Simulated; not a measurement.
# The (110) face of CsCl-type BaZn (8-atom slab): surface electronic structure, part 2 of 5

Wanted: the bands by layer, the work function or ionisation potential, and valence spectra of the (110) face of CsCl-type BaZn (8-atom slab).

DFT, PBEsol, plane-wave PAW, default files, scalar-relativistic (the session's first sound run).

So far, work function, upper face (eV): step 2 (relaxing the atoms) 2.64.

## 3. Layer-resolved bands, DOS and potential (continued)

A(k,E), total over k along the path and E. Zero: Fermi level.

Ten even steps from '_' (0.2 eV⁻¹) to '@' (24.8 eV⁻¹), each cell a mean:
```
..........::........::....____________....::..........::::..
..............::::::::::::::......::------::......______....
..........::::::......::::--====--::::............::::......
......::::..............::::::::::::....__....::::..........
______............::::::..........::::::::::..........______
______......::::::::....______________::::............______
____....::::........________________......................__
::::::..______________________....____..__________....::::::
......____________________________..____________________....
____________________________________________________________
____________________________________________________________
____________________________________________________________
..__________________________________________________........
__....______............__............::::..............____
______________________________..____________________________
____________________________________________________________
____________________________________________________________
____________________________________________________________
____________________________________________________________
--------::::::::::::::::::::::::::::::::::::::::::::--------
@@@@@@@@@@@@@@@@@@@@@@@@@@@@@@@@@@@@@@@@@@@@@@@@@@@@@@@@@@@@
............................................................
```
Columns: k along the path (Å⁻¹) from 0 to 2.63; rows upwards: E (eV) from -7.7 to 2.86.

A(k,E), top over k along the path and E. Zero: Fermi level.

Values in eV⁻¹, 12 rows by 16 columns, each cell a mean:
```
1.3 1.2 1.3 1.1 1.2 1.3 1.2 0.8 0.7 1.0 1.6 1.5 1.0 0.9 1.3 1.4
0.9 1.2 1.6 1.8 1.4 1.4 1.7 2.2 2.4 1.9 1.0 1.0 1.7 1.5 1.2 0.8
0.7 0.8 1.2 1.2 1.3 1.3 1.2 1.0 1.0 1.2 1.7 1.8 1.3 1.2 0.7 0.7
0.8 1.1 1.1 1.1 0.9 0.8 0.6 0.4 0.4 0.7 0.9 0.8 0.8 1.0 1.1 0.8
1.1 0.7 0.2 0.1 0.1 0.3 0.6 0.6 0.6 0.6 0.3 0.1 0.1 0.3 0.7 1.1
0.4 0.1 0.1 0.1 0.1 0.1 0.1 0.3 0.3 0.1 0.1 0.1 0.1 0.1 0.1 0.4
0.4 0.4 0.2 0.1 0.1 0.1 0.2 0.2 0.2 0.2 0.2 0.2 0.2 0.3 0.5 0.5
0.4 0.5 0.6 0.5 0.5 0.5 0.6 0.7 0.8 0.8 0.9 0.8 0.8 0.7 0.5 0.4
0.1 0.1 0.3 0.5 0.5 0.5 0.4 0.2 0.1 0.1 0.1 0.1 0.1 0.1 0.1 0.1
0.1 0.1 0.1 0.2 0.3 0.2 0.2 0.1 0.1 0.1 0.1 0.1 0.1 0.1 0.1 0.1
1.2 1.1 1.1 1.1 1.1 1.1 1.1 1.1 1.1 1.1 1.1 1.1 1.1 1.1 1.1 1.2
3.9 3.9 3.9 3.9 4.0 4.0 3.9 3.9 3.9 3.9 3.9 3.9 3.9 3.9 3.9 3.9
```
Columns: k along the path (Å⁻¹) from 0 to 2.63; rows upwards: E (eV) from -7.7 to 2.86.

A(k,E), middle over k along the path and E. Zero: Fermi level.

Ten even steps from '_' (0.04 eV⁻¹) to '@' (4.62 eV⁻¹), each cell a mean:
```
..____....::............______________....::::........::....
..............::..::::::::::......::------::..__......____..
..........::::..........::--====--::::::..........::::::....
....::::::..............::::::::--::..______..::............
..........::--------::::::::::::::::::..............______..
____......::::::........____________..::::::::::::....______
____..::::::..........________________..::--::::::::....____
::::::::..____________....__________......______....::::::::
......____________________..____......______________........
..__________________________....__________________________..
____________________________________________________________
____________________________________________________________
..........________________________________________..........
......____..........................::::::::::::::::......__
______..____________________......__________________________
____________________________________________________________
______________..____..______________________________________
____________________________________________________________
____________________________________________________________
============================================================
@@@@@@@@@@@@@@@@@@@@@@@@@@@@@@@@@@@@@@@@@@@@@@@@@@@@@@@@@@@@
............................................................
```
Columns: k along the path (Å⁻¹) from 0 to 2.63; rows upwards: E (eV) from -7.7 to 2.86.

Peaks of A(k,E) at the labelled points: for each region the eleven nearest the zero at most, each over 6 % of that point's highest, and the highest may be left out; weight and spread sum the levels within three half widths or 0.3 eV, so near peaks share levels. Peaks of the spectral function, the first 40 of 110 rows:

```tsv
point	weight on	E (eV)	A (1/eV)	weight near the peak	rms spread of levels (eV)
X	total	-3.08	3.05	3	0.175
X	total	-2.2	2.629	1	0
X	total	-1.62	3.002	2	0.212
X	total	-0.82	6.006	6	0.245
X	total	-0.56	5.748	4	0.142
X	total	0.36	2.777	1	0
X	total	0.84	2.973	1	0
X	total	1.34	4.663	2	0.038
X	total	1.98	5.081	3	0.21
X	total	2.44	5.418	4	0.266
X	total	2.74	4.217	4	0.216
X	top	-3.06	0.795	0.691	0.189
X	top	-2.2	0.685	0.266	0
X	top	-0.78	1.708	1.651	0.235
X	top	-0.56	1.737	1.181	0.136
X	top	0.36	0.828	0.301	0
X	top	0.84	0.952	0.351	0
X	top	1.34	0.906	0.35	0.038
X	top	1.98	1.347	0.9	0.223
X	top	2.44	1.861	1.309	0.237
X	top	2.74	1.564	1.452	0.211
X	middle	-3.08	0.825	0.758	0.169
X	middle	-2.2	0.529	0.189	0
X	middle	-1.62	0.873	0.608	0.212
X	middle	-1.12	1.161	0.78	0.155
X	middle	-0.56	1.025	0.642	0.15
X	middle	0.36	0.737	0.283	0
X	middle	0.84	0.649	0.202	0
X	middle	1.32	1.346	0.608	0.038
X	middle	1.98	1.043	0.538	0.18
X	middle	2.44	0.732	0.657	0.274
Γ	total	-5.18	2.602	1	0
Γ	total	-4.56	2.551	1	0
Γ	total	-3.68	4	2	0.052
Γ	total	-0.24	3.72	2	0.099
Γ	total	0.36	7.845	5	0.181
Γ	total	0.8	5.681	5	0.287
Γ	total	1.18	3.766	4	0.299
Γ	total	1.52	3.715	3	0.315
Γ	total	1.98	7.582	4	0.152
```

The DOS has structure finer than the step of the table below, so its rows give means over 1 eV, whole bins alone (the curve runs from -30.0 to 2.62 eV). Peaks (eV: height): total -28.7: 13.9, -14.0: 29.9, -7.0: 109; Zn 3d -7.0: 109; Zn 4s -3.5: 8.94; Ba 5d* = Zn 4p* 0.7: 4.44, 1.3: 4.72, 1.9: 6.09; Ba 6s -4.2: 0.907, -0.5: 3.32.

* holds the states left over by the projection beside any projected weight of its own, shared among the starred shells. The DOS by E, zero at the Fermi level; means over each step; 7 of 8 lines; values in states/eV/cell:

```tsv
E (eV)	total	Zn 3d	Zn 4s	Ba 5d* = Zn 4p*	Ba 6s	Ba 5p	Ba 6p
-29	3.50	6.4e-4	0.0120	0	0.0399	6.6e-4	0
-28	4.50	0.00144	0.0201	0	0.0749	6.8e-4	0
-27	0	0	0	0	0	0	0
-26	0	0	0	0	0	0	0
-25	0	0	0	0	0	0	0
-24	0	0	0	0	0	0	0
-23	0	0	0	0	0	0	0
-22	0	0	0	0	0	0	0
-21	0	0	0	0	0	0	0
-20	0	0	0	0	0	0	0
-19	0	0	0	0	0	0	0
-18	0	0	0	0	0	0	0
-17	0	0	0	0	0	0	0
-16	0	0	0	0	0	0	0
-15	0.00135	0	2.2e-5	0	0	0.00132	0
-14	14.1	0.0182	0.129	0	0.0797	13.9	0
-13	9.88	0.0209	0.0372	0	0.0663	9.74	0
-12	0	0	0	0	0	0	0
-11	0	0	0	0	0	0	0
-10	0	0	0	0	0	0	0
-9	0	0	0	0	0	0	0
-8	0.00121	0.00120	0	0	0	0	1.1e-6
-7	40.0	39.9	0.0174	0.0171	0.0231	0	0.0396
-6	0.0327	0.0325	6.5e-5	1.1e-5	8.2e-5	0	3.0e-5
-5	0.616	6.0e-4	0.276	0.00175	0.318	0	0.0182
-4	4.29	0.0141	3.15	0.0710	0.821	0	0.157
-3	3.02	0.00826	2.62	0.106	0.115	0	0.0633
-2	0.254	2.1e-4	0.0735	0.0170	0.145	0	0.00106
-1	3.90	0.00617	0.229	0.957	1.72	0	0.0252
0	7.36	0.0101	0.345	2.65	1.69	0	0.0277
1	9.10	0.00821	0.200	4.09	0.698	0	0.0137
2	11.2	0.00587	0.145	5.23	0.548	0	0.00935
```

Sums over each group's atoms; a table of it gives point samples, which can step over narrow peaks. The DOS of the group by E, zero at the Fermi level; 7 of 24 lines; values in states/eV:

```tsv
E (eV)	layer 2: Zn 3d	layer 3: Zn 3d	layer 1: Zn 3d	other layers: Zn 3d	layer 1: Zn 4s	other layers: Zn 4s	layer 2: Zn 4s
-28	8.1e-4	8.1e-4	7.2e-4	7.2e-4	0.00906	0.00906	0.0110
-26	0	0	0	0	0	0	0
-24	0	0	0	0	0	0	0
-22	0	0	0	0	0	0	0
-20	0	0	0	0	0	0	0
-18	0	0	0	0	0	0	0
-16	0	0	0	0	0	0	0
-14	0.00610	0.00610	0.00680	0.00680	0.0613	0.0613	0.0507
-12	0	0	0	0	0	0	0
-10	0	0	0	0	0	0	0
-8	0	0	0	0	0	0	0
-6	0	0	0	0	0	0	0
-4	0.00205	0.00205	0.00146	0.00146	0.545	0.545	0.390
-2	0	0	0	0	0.00677	0.00677	0.00767
0	0.00264	0.00264	0.00191	0.00191	0.0989	0.0989	0.0693
2	0.00149	0.00149	0.00166	0.00166	0.0275	0.0275	0.0397
```

Simulated valence spectra by photon energy, shown to 13 eV, since a deeper line would dwarf them at some energies; the 100 % can be that line's tail at the edge; this run's widths, added to any smearing of the DOS itself: Gaussian 0.1 eV, Lorentzian 0.2 eV plus 0.03 an eV of depth. Intensity against binding energy, zero at the Fermi level; values in % of the maximum within 13 eV:

```tsv
binding energy (eV)	21.2 eV	40.8 eV	1486.7 eV	5414.7 eV	5950 eV
-1.0	0.745	0.172	0.205	0.470	0.465
-0.5	1.86	0.291	0.331	0.799	0.790
0.0	19.0	1.90	1.95	4.99	4.90
0.5	34.0	3.40	3.70	10.5	10.5
1.0	12.6	1.44	1.75	5.51	5.52
1.5	3.05	0.547	0.789	2.62	2.65
2.0	1.10	0.378	0.554	1.52	1.52
2.5	1.23	0.506	0.936	3.05	3.07
3.0	2.25	0.921	2.28	8.87	8.98
3.5	4.36	1.98	6.09	26.0	26.4
4.0	2.01	1.29	3.09	11.9	12.0
4.5	1.46	1.23	2.05	5.90	5.95
5.0	1.71	1.61	2.01	3.41	3.36
5.5	2.74	2.70	2.89	2.41	2.25
6.0	6.24	6.14	6.38	3.72	3.30
6.5	27.5	26.6	27.8	13.4	11.5
7.0	96.7	97.6	96.5	44.4	37.9
7.5	20.0	20.7	20.0	9.92	8.58
8.0	5.26	5.46	5.45	3.49	3.14
8.5	2.38	2.55	2.64	2.39	2.24
9.0	1.36	1.55	1.68	2.20	2.12
9.5	0.881	1.12	1.30	2.37	2.31
10.0	0.618	0.929	1.16	2.81	2.78
10.5	0.458	0.882	1.20	3.61	3.58
11.0	0.354	0.965	1.42	5.00	4.99
11.5	-	1.24	1.95	7.66	7.65
12.0	-	1.94	3.24	13.6	13.6
12.5	-	4.22	7.39	32.4	32.4
```

Maxima picked by a test of local sharpness, so broad peaks and shoulders can be missing; peaks within 0.45 eV of a curve's cut are left out. Valence peaks, by row:

```tsv
photon energy (eV)	binding energy (eV)	height (% of the maximum within 13 eV)	main shell	its share (%)
21.2	6.95	100	Zn 3d	99.58
21.2	3.5	4.415	Ba 5d*	62.5
21.2	0.35	35.55	Ba 5d*	92.86
40.8	13.85	26.15	Ba 5p	99.28
40.8	6.95	100	Zn 3d	99.86
1487	28.35	11.93	Ba 5s	99.35
1487	13.8	40.93	Ba 5p	99.25
1487	6.95	100	Zn 3d	99.74
1487	3.5	6.169	Zn 4s	84.15
5415	28.35	73.19	Ba 5s	99.56
5415	13.8	181.8	Ba 5p	99.54
5415	6.95	46.02	Zn 3d	97.57
5415	3.5	26.4	Zn 4s	92.43
5415	0.45	10.71	Ba 6s	44.48
5950	28.35	76.4	Ba 5s	99.58
5950	13.8	181.8	Ba 5p	99.54
5950	6.95	39.2	Zn 3d	97.13
5950	3.5	26.81	Zn 4s	92.61
5950	0.45	10.63	Ba 6s	46.79
```

The planar mean, electrostatic potential oscillates, so the rows of the table below give means over windows of 1 Å about each position, cut where the curve ends. Its maxima inside the range that stand out by 2 % of the span (Å: eV): 8.5: 0.252, 11.3: 0.962, 14.2: 0.252. Its minima: 7.2: -9.62, 9.9: -9.45, 12.7: -9.45, 15.4: -9.62.

From the Fermi level. Table of planar mean, electrostatic potential by z; means over each step:

z (Å), planar mean, electrostatic potential (eV) and a bar from the least value:
```
        0       2.64 ##############################
        1       2.64 ##############################
        2       2.64 ##############################
        3       2.63 ##############################
        4       2.57 ##############################
        5       2.23 #############################
        6      -0.26 ######################
        7      -7.99 #
        8      -3.60 #############
        9      -2.56 ################
       10      -8.17 
       11      -0.70 #####################
       12      -3.38 #############
       13      -7.73 #
       14      -0.77 #####################
       15      -6.68 ####
       16      -5.53 #######
       17       1.21 ##########################
       18       2.42 #############################
       19       2.60 ##############################
       20       2.63 ##############################
       21       2.64 ##############################
       22       2.64 ##############################
```

The intensity, Zn L-alpha has structure finer than the step of the table below, so its rows give means over 1 eV, whole bins alone (the curve runs from -30.0 to 1.43 eV). Peaks (eV: height): -7.0: 99.7.

Shapes are the site's partial DOS without matrix elements, which overweights lines from ligand s bands. Intensity, Zn L-alpha against emission energy less the core level's binding energy, zero at the Fermi level; means over each step:

emission energy less the core level's binding energy (eV), intensity, Zn L-alpha (% of the unpolarised maximum) and a bar:
```
      -29        0.0 
      -28        0.1 
      -27        0.1 
      -26        0.1 
      -25        0.1 
      -24        0.1 
      -23        0.1 
      -22        0.1 
      -21        0.1 
      -20        0.1 
      -19        0.1 
      -18        0.2 
      -17        0.2 
      -16        0.3 
      -15        0.3 
      -14        0.5 
      -13        0.6 
      -12        0.9 
      -11        1.3 
      -10        2.3 #
       -9        5.3 ##
       -8       21.4 ########
       -7       80.4 ##############################
       -6       25.3 #########
       -5        5.8 ##
       -4        2.5 #
       -3        1.4 #
       -2        0.9 
       -1        0.6 
        0        0.5
```

The spectra weight each projected shell by its atomic cross section (Dirac–Hartree–Slater) and angular factor, for unpolarised light with the analyser at 90° from the beam. Broadening, on top of any smearing of the DOS itself: a Gaussian of 0.1 eV and a Lorentzian of 0.2 eV plus 0.03 times the binding energy (full widths), Fermi edge at 20 K. Each atom is damped by exp[−depth/(λ cos θ)], θ = 0° from the normal, λ from the universal curve. Curves are cut 10 eV under the photon energy, above any shell that the free atom's threshold puts out of reach, or at the lower edge of the window: 11.2 eV at 21.2 eV, 30 eV at 40.8 eV, 30 eV at 1486.7 eV, 30 eV at 5414.7 eV and 30 eV at 5950 eV. A star in tables and legends marks shells that hold the states left over by the projection (5.5 % of the filled ones), a stand-in for orbitals that the files don't project on. Dipole terms alone, which is rough above 3 keV; no background, satellites or final-state effects.

How the area divides among the shells (%):

```tsv
shell	21.2 eV	40.8 eV	1486.7 eV	5414.7 eV	5950 eV
Ba 5s	0.0	0.7	12.3	26.5	27.7
Ba 6s	0.5	0.3	0.7	1.6	1.6
Ba 5p	0.0	32.0	37.4	58.5	58.4
Zn 4s	0.7	1.0	3.3	5.4	5.5
Zn 3d	66.9	63.3	44.7	7.0	6.0
Ba 5d*	29.9	2.5	1.2	0.7	0.6
Zn 4p*	1.8	0.1	0.3	0.2	0.2
```

Regions along c: top from 14.1 to 19.5 Å, middle from 10.0 to 12.7 Å. The middle region lies between layers and holds no atom.

States with weight above 0.08 nearest the zero at Y of the zone, within the window kept, -7.1 to 2.9 eV (levels that the program groups as degenerate share a row):

```tsv
E (eV)	weight, total	weight, top	weight, middle
-3.45	2.00	0.53	0.33
-1.55	2.00	0.55	0.56
-0.69	2.00	0.57	0.31
0.77	2.00	0.64	0.43
1.07	2.00	0.41	0.55
1.54	2.00	0.76	0.16
1.67	2.00	0.54	0.36
1.70	2.00	0.41	0.57
1.71	2.00	0.53	0.40
2.16	2.00	0.60	0.27
```

States with weight above 0.08 nearest the zero at S of the zone, within the window kept, -7.1 to 2.9 eV (levels that the program groups as degenerate share a row):

```tsv
E (eV)	weight, total	weight, top	weight, middle
-3.69	2.00	0.43	0.54
-3.41	2.00	0.53	0.38
-0.33	2.00	0.37	0.65
0.08	2.00	0.39	0.77
0.44	2.00	0.60	0.23
1.08	2.00	0.58	0.27
1.33	2.00	0.91	0.06
1.35	2.00	0.48	0.56
1.99	2.00	0.67	0.23
2.83	2.00	0.43	0.55
```

The largest force component on a free atom is 0.023 eV/Å, so the atoms are at rest for these settings too. At the Fermi level the DOS is 6.85 states/eV a cell.

Cost of the run (SCF, states at listed k-points, fields at the nuclei and DOS, PBEsol, BaZn, 8 atoms, k-mesh 10×8×1, cutoff 420 eV): 21 s of wall time on 4 threads of Intel Xeon 6975P-C (Granite Rapids), shared host.

(Part 2 of 5 ends here.)

[Logs are printed without paths, hosts, clocks, repeated set-up lines and the standing remarks that a program may print on its own settings, such as how far it seeks lower states.]

[Hosts, paths, dates, database ids (printed as entryN), source tags and the programs' standing remarks are cut or masked in the printed files.]

[Maps of the electrostatic potential energy from the program leave out the sawtooth potential of an applied field or a dipole correction, so their vacuum need not be flat; work functions include it.]
